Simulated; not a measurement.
# ZnSe (Stilleite, F-43m): modes against uniaxial strain along [001]

Aim: how do the optical modes of ZnSe (Stilleite, F-43m) shift and split under this strain?

Method: DFT PBE, scalar-relativistic, plane waves, PAW; PAW set soft_1.

## Step 1: Starting point

It takes space group F-43m (No. 216, cubic). Conventional cell: a = 5.668 Å, b = 5.668 Å, c = 5.668 Å, α = 90.00°, β = 90.00°, γ = 90.00°. Nearest to Zn lie 4 Se at 2.45 Å. Nearest to Se lie 4 Zn at 2.45 Å. Farther neighbours and most contacts between anions are not listed.

As a file:

```cif
data_structure
_symmetry_space_group_name_H-M 'P 1'
_symmetry_Int_Tables_number 1
_cell_length_a 4.0076
_cell_length_b 4.0076
_cell_length_c 4.0076
_cell_angle_alpha 60.000
_cell_angle_beta 60.000
_cell_angle_gamma 60.000
_cell_volume 45.51
loop_
_atom_site_label
_atom_site_type_symbol
_atom_site_fract_x
_atom_site_fract_y
_atom_site_fract_z
_atom_site_occupancy
Zn1 Zn 0.00000 0.00000 0.00000 1
Se2 Se 0.75000 0.75000 0.75000 1
```

## Step 2: Relaxation

The cell and atoms are relaxed, since residual forces and stress would shift the frequencies.

File input.yaml:

```yaml
crystal:
  lattice:
    - [0.0, 2.8338, 2.8338]
    - [2.8338, 0.0, 2.8338]
    - [2.8338, 2.8338, 0.0]
  atoms:
    - { symbol: Zn, position: [0.0, 0.0, 0.0] }
    - { symbol: Se, position: [0.75, 0.75, 0.75] }
kpoints:
  mp_grid: { grid: [8, 8, 8] }
hamiltonian:
  xc: pbe
  pseudopotentials: { kind: paw, paw: { folder: soft_1 } }
scf:
  occupations: { method: gaussian, width: 0.02 }
output:
  forces: true
  stress: true
  eigenvalues: true
relax:
  adjacent_minimum: "off"
  f_tol: 0.005
  max_steps: 80
  cell: { stress_tol: 0.05 }
```

Started as:

```console
> dft run input.yaml --threads 4 --pin off --max-ram 10240MiB --backend cpu --events-out ev --progress --plain --runs-dir out
```

Numbers of over 12 decimals in the logs are rounded to 6 here.

What it wrote:

```text
Engine: dft, aarch64-unknown-linux-gnu
Pseudopotentials: kind: paw
Pseudopotential: Zn, paw, valence charge 12, recommended cutoff 420 eV (normal), soft_1/Zn.paw
Pseudopotential: Se, paw, valence charge 16, recommended cutoff 420 eV (normal), soft_1/Se.paw
Functional definition: PBE
  parameter kappa = 0.804
  parameter beta = 0.066725
  exchange = pbe_x(kappa = kappa, mu = beta*pi^2/3)
  correlation = pbe_c(beta = beta)
Crystal: 2 atoms, lattice volume = 45.513 Å³
Basis set: ecut = 420 eV, 893 PW (Γ), exchange–correlation on 54×54×54 points (8 copies of the dense FFT grid, shifted against one another)
Bands: 18, of which v1, the nominal top of the filled ones, is band 14 counted from 1 (13 counted from 0)
Symmetry: 24 space group operations
Space group: F-43m (ITA 216), of the structure as read, at distance tolerance 3.6e-5 Å
k-points: 29 of 512 (time reversal used)
Non-local potential: Zn, projectors of the file, l = 0: 2, l = 1: 2, l = 2: 3, l = 3: 1
Non-local potential: Se, projectors of the file, l = 0: 2, l = 1: 2, l = 2: 3, l = 3: 1
PAW form: soft (Blöchl's): semilocal exchange-correlation on the pseudo side does not see the compensation charge
PAW one-centre angular grid: Zn, 590 points (default); XC on 64 Gauss nodes
PAW one-centre angular grid: Se, 590 points (default); XC on 64 Gauss nodes
Initial density: superposition of atomic densities (chi_scale 0.1, normalization cell, long waves kept (reshape's long-wave potential 0.00 eV rms))
Initial wavefunctions: pseudopotential atomic-orbital guess
Functional: x = pbe(κ = 0.804, μ = 0.219515), c = pbe(β = 0.066725)
SCF iter   1: F=—  HF=-8789.872802 eV  |F-HF|=—  |Δ(HF+E_count)|=         —  Δρ=6.16e-2  dr2=1.06e0  ethr=3.10e-3  ⟨swp⟩=6.2  Hψ=2843  notcnv=0
preconditioner: auto → none  [insulator: Δε(μ)=1.156 eV  Ē_g=12.790 eV  σ=0.020 eV  W_gap=1.00  n_scr=14 (ndim 8)  ℏωp=23.4 eV  f_vac=0.060  D(μ)=0.00/eV (n_scr^D=0)  ε∞_Penn≈4.3]
SCF iter   2: F=—  HF=-8789.629472 eV  |F-HF|=—  |Δ(HF+E_count)|=   2.43e-1  Δρ=2.57e-2  dr2=1.99e-1  ethr=3.10e-3  ⟨swp⟩=3.0  Hψ=1208  notcnv=0
SCF iter   3: F=—  HF=-8789.542984 eV  |F-HF|=—  |Δ(HF+E_count)|=   8.65e-2  Δρ=1.23e-2  dr2=3.65e-2  ethr=7.12e-4  ⟨swp⟩=2.1  Hψ=1104  notcnv=0
SCF iter   4: F=—  HF=-8789.537419 eV  |F-HF|=—  |Δ(HF+E_count)|=   5.57e-3  Δρ=2.80e-3  dr2=2.07e-3  ethr=1.30e-4  ⟨swp⟩=2.0  Hψ=1104  notcnv=0
SCF iter   5: F=—  HF=-8789.537707 eV  |F-HF|=—  |Δ(HF+E_count)|=   2.88e-4  Δρ=1.03e-3  dr2=3.12e-4  ethr=7.38e-6  ⟨swp⟩=2.0  Hψ=899  notcnv=0
SCF iter   6: F=—  HF=-8789.537790 eV  |F-HF|=—  |Δ(HF+E_count)|=   8.29e-5  Δρ=7.90e-5  dr2=2.18e-6  ethr=1.12e-6  ⟨swp⟩=2.0  Hψ=940  notcnv=0
SCF iter   7: F=—  HF=-8789.537789 eV  |F-HF|=—  |Δ(HF+E_count)|=   1.62e-6  Δρ=3.62e-5  dr2=5.31e-7  ethr=7.80e-9  ⟨swp⟩=2.0  Hψ=928  notcnv=0
SCF iter   8: F=-8789.537788 eV  HF=-8789.537788 eV  |F-HF|=3.81e-8  |Δ(HF+E_count)|=   1.33e-7  Δρ=1.39e-5  dr2=4.77e-8  ethr=3.57e-10  ⟨swp⟩=3.0  Hψ=2380  notcnv=0
SCF 1 converged in 8 iterations: F = -8789.537788 eV  dr2 = 4.77e-8
  greatest PAW one-centre occupation: 1.000 electrons in one spin orbital (limit 2), on the Se atom at site 1 (counted from 0), in its partial waves of l = 2
relax step   1: F+E_penalty+E_count = -8789.53778842 eV  Δ(F+E_penalty+E_count) = +0.000e0 eV  max|allowed force component| = 1.174e-16 eV/Å  Δτ_max = 0.0000 Å  P = +2.105 GPa  Ω = 45.513 Å³  (8 SCF iters, dr2 threshold 1.00e-7 eV, accepted)
Crystal: 2 atoms, lattice volume = 46.675 Å³
Basis set: ecut = 420 eV, 941 PW (Γ), exchange–correlation on 54×54×54 points (8 copies of the dense FFT grid, shifted against one another)
Initial density: handed on by an earlier stage of this run
Initial wavefunctions: those handed on with the density
iter 1 solved again at ethr=1.50e-6 eV; its pass at ethr=3.10e-3 eV (dr2=4.20e-4 eV) is discarded
SCF iter   1: F=—  HF=-8789.546817 eV  |F-HF|=—  |Δ(HF+E_count)|=         —  Δρ=8.24e-4  dr2=4.10e-4  ethr=1.50e-6  ⟨swp⟩=2.0  Hψ=3567  notcnv=0
preconditioner: auto → none  [insulator: Δε(μ)=1.192 eV  Ē_g=11.781 eV  σ=0.020 eV  W_gap=1.00  n_scr=14 (ndim 8)  ℏωp=23.1 eV  f_vac=0.127  D(μ)=0.00/eV (n_scr^D=0)  ε∞_Penn≈4.8]
SCF iter   2: F=—  HF=-8789.546749 eV  |F-HF|=—  |Δ(HF+E_count)|=   6.82e-5  Δρ=4.64e-4  dr2=6.81e-5  ethr=1.46e-6  ⟨swp⟩=2.0  Hψ=794  notcnv=0
SCF iter   3: F=—  HF=-8789.546755 eV  |F-HF|=—  |Δ(HF+E_count)|=   5.69e-6  Δρ=2.39e-4  dr2=2.21e-5  ethr=2.43e-7  ⟨swp⟩=2.0  Hψ=754  notcnv=0
SCF iter   4: F=—  HF=-8789.546751 eV  |F-HF|=—  |Δ(HF+E_count)|=   3.17e-6  Δρ=7.86e-5  dr2=1.43e-6  ethr=7.90e-8  ⟨swp⟩=2.0  Hψ=754  notcnv=0
SCF iter   5: F=-8789.546752 eV  HF=-8789.546752 eV  |F-HF|=3.52e-8  |Δ(HF+E_count)|=   2.98e-7  Δρ=1.70e-5  dr2=1.03e-7  ethr=7.14e-10  ⟨swp⟩=3.1  Hψ=2211  notcnv=0
SCF 2 converged in 5 iterations: F = -8789.546752 eV  dr2 = 1.03e-7
relax step   2: F+E_penalty+E_count = -8789.54675183 eV  Δ(F+E_penalty+E_count) = -8.963e-3 eV  max|allowed force component| = 3.665e-17 eV/Å  Δτ_max = 0.0000 Å  P = +0.531 GPa  Ω = 46.675 Å³  energy of the carried Pulay correction = -4.627e-4 eV  (5 SCF iters, dr2 threshold 2.00e-7 eV, accepted)
Crystal: 2 atoms, lattice volume = 47.080 Å³
iter 1 solved again at ethr=2.70e-7 eV; its pass at ethr=3.10e-3 eV (dr2=7.56e-5 eV) is discarded
SCF iter   1: F=—  HF=-8789.547303 eV  |F-HF|=—  |Δ(HF+E_count)|=         —  Δρ=2.79e-4  dr2=4.76e-5  ethr=2.70e-7  ⟨swp⟩=3.1  Hψ=3259  notcnv=0
preconditioner: auto → none  [insulator: Δε(μ)=1.153 eV  Ē_g=11.746 eV  σ=0.020 eV  W_gap=1.00  n_scr=14 (ndim 8)  ℏωp=23.0 eV  f_vac=0.127  D(μ)=0.00/eV (n_scr^D=0)  ε∞_Penn≈4.8]
SCF iter   2: F=—  HF=-8789.547300 eV  |F-HF|=—  |Δ(HF+E_count)|=   3.55e-6  Δρ=1.63e-4  dr2=8.30e-6  ethr=1.70e-7  ⟨swp⟩=2.0  Hψ=694  notcnv=0
SCF iter   3: F=—  HF=-8789.547300 eV  |F-HF|=—  |Δ(HF+E_count)|=   5.61e-7  Δρ=7.91e-5  dr2=2.53e-6  ethr=2.97e-8  ⟨swp⟩=2.0  Hψ=754  notcnv=0
SCF iter   4: F=-8789.547300 eV  HF=-8789.547300 eV  |F-HF|=4.26e-8  |Δ(HF+E_count)|=   1.94e-7  Δρ=2.78e-5  dr2=1.79e-7  ethr=7.14e-10  ⟨swp⟩=3.2  Hψ=2228  notcnv=0
SCF 3 converged in 4 iterations: F = -8789.547300 eV  dr2 = 1.79e-7
relax step   3: F+E_penalty+E_count = -8789.54730020 eV  Δ(F+E_penalty+E_count) = -5.484e-4 eV  max|allowed force component| = 6.361e-17 eV/Å  Δτ_max = 0.0000 Å  P = +0.031 GPa  Ω = 47.080 Å³  energy of the carried Pulay correction = -6.195e-4 eV  (4 SCF iters, dr2 threshold 2.00e-7 eV, accepted)
Basis set: ecut = 420 eV, 941 PW (Γ), exchange–correlation on 60×60×60 points (8 copies of the dense FFT grid, shifted against one another)
Initial wavefunctions: pseudopotential atomic-orbital guess (no wavefunctions were taken with the density)
iter 1 solved again at ethr=1.30e-7 eV; its pass at ethr=3.10e-3 eV (dr2=3.65e-5 eV) is discarded
SCF iter   1: F=—  HF=-8789.537978 eV  |F-HF|=—  |Δ(HF+E_count)|=         —  Δρ=8.39e-4  dr2=1.60e-5  ethr=1.30e-7  ⟨swp⟩=3.0  Hψ=4324  notcnv=0
preconditioner: auto → none  [insulator: Δε(μ)=1.158 eV  Ē_g=11.755 eV  σ=0.020 eV  W_gap=1.00  n_scr=14 (ndim 8)  ℏωp=23.0 eV  f_vac=0.129  D(μ)=0.00/eV (n_scr^D=0)  ε∞_Penn≈4.8]
SCF iter   2: F=—  HF=-8789.545335 eV  |F-HF|=—  |Δ(HF+E_count)|=   7.36e-3  Δρ=4.19e-4  dr2=3.74e-6  ethr=5.72e-8  ⟨swp⟩=2.0  Hψ=877  notcnv=0
SCF iter   3: F=—  HF=-8789.547593 eV  |F-HF|=—  |Δ(HF+E_count)|=   2.26e-3  Δρ=1.47e-4  dr2=6.24e-7  ethr=1.34e-8  ⟨swp⟩=2.0  Hψ=859  notcnv=0
SCF iter   4: F=—  HF=-8789.547891 eV  |F-HF|=—  |Δ(HF+E_count)|=   2.98e-4  Δρ=3.09e-5  dr2=1.22e-7  ethr=2.23e-9  ⟨swp⟩=2.4  Hψ=891  notcnv=0
SCF iter   5: F=—  HF=-8789.547899 eV  |F-HF|=—  |Δ(HF+E_count)|=   8.77e-6  Δρ=1.43e-5  dr2=5.25e-8  ethr=4.36e-10  ⟨swp⟩=2.0  Hψ=782  notcnv=0
SCF iter   6: F=—  HF=-8789.547899 eV  |F-HF|=—  |Δ(HF+E_count)|=   2.45e-8  Δρ=2.48e-6  dr2=1.06e-9  ethr=1.87e-10  ⟨swp⟩=2.0  Hψ=734  notcnv=0
SCF iter   7: F=—  HF=-8789.547899 eV  |F-HF|=—  |Δ(HF+E_count)|=   4.95e-8  Δρ=5.82e-7  dr2=5.91e-11  ethr=3.80e-12  ⟨swp⟩=2.0  Hψ=782  notcnv=0
SCF iter   8: F=-8789.547899 eV  HF=-8789.547899 eV  |F-HF|=1.46e-11  |Δ(HF+E_count)|=   3.65e-9  Δρ=1.03e-7  dr2=8.73e-12  ethr=1.00e-12  ⟨swp⟩=6.0  Hψ=2319  notcnv=0
SCF 4 converged in 8 iterations: F = -8789.547899 eV  dr2 = 8.73e-12
relax step   4: F+E_penalty+E_count = -8789.54789938 eV  Δ(F+E_penalty+E_count) = -5.992e-4 eV  max|allowed force component| = 3.874e-17 eV/Å  Δτ_max = 0.0000 Å  P = +0.029 GPa  Ω = 47.080 Å³  stress off target by 2.88e-2 GPa  SCF on the basis re-selected at this cell (its energy is not comparable with the rows above)  (8 SCF iters)
basis re-selected at this cell: Δ(F+E_penalty+E_count) = -5.992e-4 eV, ΔP = -0.002 GPa vs the last step (what re-selecting the basis moved, of the pressure what is left beyond the Pulay correction that the steps carried, after the strain that the cell walked since its last selection, with what the two solves' SCF thresholds leave and, on support functions, any second-order correction that the steps lacked; it is no measure of the basis error at this ecutwfc). The dense FFT grid was sized anew with the basis: this SCF ran on 30×30×30 points, the steps before it on 27×27×27, so part of this shift can come from that change (see relax.cell in the input reference). [rest of the remark cut]
SCF converged after 8 iterations
Free energy (F): -8789.547899 eV
Harris-Foulkes:  -8789.547899 eV  (|F-HF|=1.46e-11)
Internal energy: -8789.547899 eV  (E = F + TS)
E sigma→0 (E₀):  -8789.547899 eV
Fermi energy:    6.669974 eV
--- Per-component energies (eV) ---
  E_band       = -398.135052
  E_kinetic    = 257.385907
  E_local      = -4890.697172  (includes V_loc(G=0)·N_el)
  E_nonlocal   = 466.264029
  E_hartree    = 2259.346334
  E_xc         = -163.119557
  E_vxc        = -140.837959  (∫ρ·V_xc dr)
  E_paw        = -4028.304619  (= ΣΔE_a)
  E_vpaw       = -608.942093  (= ΣTr[D̂ρ^β])
  E_aug_tail   = -0.000621  (compensation charges beyond the density's cutoff)
  E_ewald      = -2690.422201
  E_smearing   = -0.000000  (= −TS)
  E_closure    = 0.000000  (closes the sum)
  Σ components = -8789.547899   (vs F -8789.547899, Δ=0.00e0)
--- Forces (eV/Å), atoms counted from 1 ---
  atom   1  Zn    -0.00000000     0.00000000     0.00000000
  atom   2  Se     0.00000000    -0.00000000    -0.00000000
  max |Σ_I F_I| component: 7.05e-17 eV/Å
--- Stress (GPa, compression-positive) ---
        0.028793       0.000000       0.000000
       -0.000000       0.028793       0.000000
        0.000000       0.000000       0.028793
  P = ⅓ Tr σ = 0.0288 GPa (0.288 kbar)
--- Band table (eV; the first three rows and the last of 29) ---
  k-point 0: bands = [... 10 lower, 0.0092, 6.0942, 6.0942, 6.0942, 7.2454, 11.9113, 11.9113, 11.9113]
  k-point 1: bands = [... 10 lower, 0.0080, 4.7983, 5.9515, 5.9515, 8.2398, 11.8267, 12.1537, 12.1537]
  k-point 2: bands = [... 10 lower, 0.0094, 3.1344, 5.6451, 5.6451, 8.7493, 12.5218, 12.5218, 12.5605]
  k-point 28: bands = [... 10 lower, 0.2833, 1.5714, 3.4700, 3.5867, 11.4819, 11.5778, 12.9862, 13.8100]
--- Relaxed structure (3 steps of the walk, 3 accepted, 1 SCFs on fresh bases) ---
  F+E_penalty+E_count = -8789.54789938 eV   max|allowed force component| = 3.874e-17 eV/Å   (the final SCF, on the basis selected at the relaxed cell)
  cell:  # Å, volume = 47.0798 Å³
    - [0, 2.865947, 2.865947]
    - [2.865947, 0, 2.865947]
    - [2.865947, 2.865947, 0]
  atoms:
    - { symbol: Zn, position: [0, 0, 0] }
    - { symbol: Se, position: [0.750000, 0.750000, 0.750000] }
```

The job ended after 2.7 s (4 threads of Arm Neoverse V2, shared host; peak memory 0.36 GiB; 9.5 s of CPU time).

Step by step:

| step | energy less that of the first step (eV) | largest force component (eV/Å) | pressure (GPa) | volume (Å³) |
| --- | --- | --- | --- | --- |
| 1 | 0.0000 | 0.0000 | 2.11 | 45.51 |
| 2 | -0.0090 | 0.0000 | 0.53 | 46.67 |
| 3 | -0.0095 | 0.0000 | 0.03 | 47.08 |
| 4* | -0.0101 | 0.0000 | 0.03 | 47.08 |

Relaxation steps marked * repeat the geometry before them on a plane-wave basis chosen anew for their cell, so energy and pressure can jump there.

The run keeps the 24 symmetry operations that it works with, so distortions that break them were not tested.

| conventional cell, symmetrised | before | after | change |
| --- | --- | --- | --- |
| a (Å) | 5.668 | 5.732 | +1.1 % |
| b (Å) | 5.668 | 5.732 | +1.1 % |
| c (Å) | 5.668 | 5.732 | +1.1 % |
| volume (Å³/atom) | 22.76 | 23.54 | +3.4 % |

Final coordinates:

```
Zn Se
1.0
     0.00000    2.86595    2.86595
     2.86595    0.00000    2.86595
     2.86595    2.86595    0.00000
Zn Se
1 1
Direct
  0.00000 0.00000 0.00000
  0.75000 0.75000 0.75000
```

Numbers from this step:

- pressure: 0.02879 GPa
- gap on the k-mesh: 1.151 eV
- volume per atom: 23.54 Å³

In this step the volume went from 22.76 to 23.54 Å³/atom.

## Step 3: Tight relaxation

A first tight relaxation and response on 8×8×8 k points, not shown, drew a warning on the mesh, so the tight relaxation is repeated on 12×12×12 points.

File input.yaml:

```yaml
crystal:
  lattice:
    - [0.0, 2.8663144936, 2.8663144936]
    - [2.8663144936, 0.0, 2.8663144936]
    - [2.8663144936, 2.8663144936, 0.0]
  atoms:
    - { symbol: Zn, position: [0.0, 0.0, 0.0] }
    - { symbol: Se, position: [0.75, 0.75, 0.75] }
kpoints:
  mp_grid: { grid: [12, 12, 12] }
hamiltonian:
  xc: pbe
  pseudopotentials: { kind: paw, paw: { folder: soft_1 } }
scf:
  occupations: { method: fixed }
output:
  forces: true
  stress: true
  eigenvalues: true
  write_density: true
  write_potential: true
  elf: true
  volumetric_format: npy
relax:
  adjacent_minimum: "off"
  f_tol: 0.001
  max_steps: 60
  cell: { stress_tol: 0.01 }
```

What it wrote:

```text
[...]
Crystal: 2 atoms, lattice volume = 47.098 Å³
Basis set: ecut = 420 eV, 941 PW (Γ), exchange–correlation on 60×60×60 points (8 copies of the dense FFT grid, shifted against one another)
Bands: 18, of which v1, the nominal top of the filled ones, is band 14 counted from 1 (13 counted from 0)
Symmetry: 24 space group operations
[...]
k-points: 72 of 1728 (time reversal used)
[...]
k-point 71: bands = [... 10 lower, 0.2790, 1.5679, 3.4660, 3.5829, 11.4747, 11.5723, 12.9802, 13.8046]
--- Relaxed structure (1 steps of the walk, 1 accepted, 1 SCFs on fresh bases) ---
[...]
cell:  # Å, volume = 47.0979 Å³
    - [0.0, 2.8663144936, 2.8663144936]
    - [2.8663144936, 0.0, 2.8663144936]
    - [2.8663144936, 2.8663144936, 0.0]
  atoms:
    - { symbol: Zn, position: [0.0, 0.0, 0.0] }
    - { symbol: Se, position: [0.750000, 0.750000, 0.750000] }
[key lines of the parts left out:]
SCF converged after 6 iterations
Free energy (F): -8789.548652 eV
Fermi energy:    6.088519 eV
P = ⅓ Tr σ = 0.0071 GPa (0.071 kbar)
```

Elapsed: 3.3 s, on 4 threads; peak memory 0.42 GiB; 12 s of CPU time.

Little changed from the start: no atom moved by 0.005 Å and no cell edge by 0.1 %.

This step gave:

| Item | Value |
| --- | --- |
| pressure | 0.007081 GPa |
| gap on the k-mesh | 1.150 eV |
| volume per atom | 23.55 Å³ |

Electrostatic potential energy in the ac plane of a cell with a along [110], b along [-110] and c along [001] of the cube at fractional y = 0.000, with atoms of Zn and Se within 0.2 Å of it. With pseudopotentials it is smooth inside the atoms' cores, unlike the true potential.

Values in eV, 9 rows by 16 columns, each cell a mean:
```
-42 -17   7  10  10   8  -5 -38 -42 -17   7  10  10   8  -5 -38
  0   6   9  10  11  10   8   2   0   6   9  10  11  10   8   2
 10  10  11  11  11  11  10  10  10  10  11  11  11  11  10  10
 11  11  11  10  10  11  11  11  11  11  11  10  10  11  11  11
 11  11  10   8   8   9  11  11  11  11  10   8   8   9  11  11
 11   9   2  -7  -7  -3   8  11  11   9   2  -7  -7  -3   8  11
  9   7  -7   5  10  -9   4   9   9   7  -7   5  10  -9   4   9
-10   1  -2  -7  -4  -6   3  -7 -10   1  -2  -7  -4  -6   3  -7
-47 -23   5   5   4   6  -9 -44 -47 -23   5   5   4   6  -9 -44
```
Columns run along a (8.1 Å; values clipped at the 3rd and 97th percentile), rows up along c (5.7 Å), edges of the conventional cell, whose origin can differ from the input's. Atoms in or near the plane, at fractional coordinates: Zn at (0.50, 0.00), Zn at (0.00, 0.00), Se at (0.75, 0.25), Se at (0.25, 0.25).

ELF in the ac plane of a cell with a along [110], b along [-110] and c along [001] of the cube at fractional y = 0.000, with atoms of Zn and Se within 0.2 Å of it. It is the smooth field of the valence electrons, not physical close to the nuclei.

Values, 9 rows by 16 columns, each cell a mean:
```
0.04 0.14 0.17 0.18 0.18 0.17 0.16 0.06 0.04 0.14 0.17 0.18 0.18 0.17 0.16 0.06
0.16 0.15 0.09 0.03 0.02 0.07 0.14 0.16 0.16 0.15 0.09 0.03 0.02 0.07 0.14 0.16
0.10 0.07 0.03 0.01 0.01 0.02 0.05 0.09 0.10 0.07 0.03 0.01 0.01 0.02 0.05 0.09
0.02 0.02 0.04 0.09 0.10 0.05 0.02 0.02 0.02 0.02 0.04 0.09 0.10 0.05 0.02 0.02
0.01 0.08 0.32 0.53 0.56 0.41 0.14 0.02 0.01 0.08 0.32 0.53 0.56 0.41 0.14 0.02
0.06 0.36 0.67 0.70 0.68 0.71 0.50 0.12 0.06 0.36 0.67 0.70 0.68 0.71 0.50 0.12
0.16 0.54 0.75 0.39 0.24 0.70 0.67 0.24 0.16 0.54 0.75 0.39 0.24 0.70 0.67 0.24
0.14 0.34 0.75 0.67 0.60 0.78 0.49 0.17 0.14 0.34 0.75 0.67 0.60 0.78 0.49 0.17
0.01 0.12 0.38 0.65 0.67 0.51 0.18 0.03 0.01 0.12 0.38 0.65 0.67 0.51 0.18 0.03
```
Columns run along a (8.1 Å), rows up along c (5.7 Å), edges of the conventional cell, whose origin can differ from the input's. Atoms in or near the plane, at fractional coordinates: Zn at (0.50, 0.00), Zn at (0.00, 0.00), Se at (0.75, 0.25), Se at (0.25, 0.25).

Valence density in the ac plane of a cell with a along [110], b along [-110] and c along [001] of the cube at fractional y = 0.000, with atoms of Zn and Se within 0.2 Å of it. It is the smooth field of the valence electrons, not physical close to the nuclei.

Ten steps, logarithmic in the rise over the least value, from '0' (0 e/Å³) to '9' (43 e/Å³), each cell a mean:
```
85100000015873100000137
32100000012331000000013
10000000000110000000001
00000000000000000000000
00000000000000000000000
00000000000000000000000
00000000000000000000000
00000000000000000000000
00000110000000001110000
00011221100000012221000
00013663100000125652100
00125995210000137973100
00124884210000136863100
21112442111211123432111
63111111113652111111125
96210000126983100000138
```
Columns run along a (8.1 Å), rows up along c (5.7 Å), edges of the conventional cell, whose origin can differ from the input's. Atoms in or near the plane, at fractional coordinates: Zn at (0.50, 0.00), Zn at (0.00, 0.00), Se at (0.75, 0.25), Se at (0.25, 0.25).

The forces vanish by symmetry and the pressure is 0.007 GPa, within the tolerances set. The cell now holds 23.55 Å³/atom.

[end of part 1 of 3]

[Logs are printed without paths, hosts, clocks, repeated set-up lines and the standing remarks that a program may print on its own settings, such as how far it seeks lower states.]

[Hosts, paths, dates, database ids (printed as entryN), source tags and the programs' standing remarks are cut or masked in the printed files.]
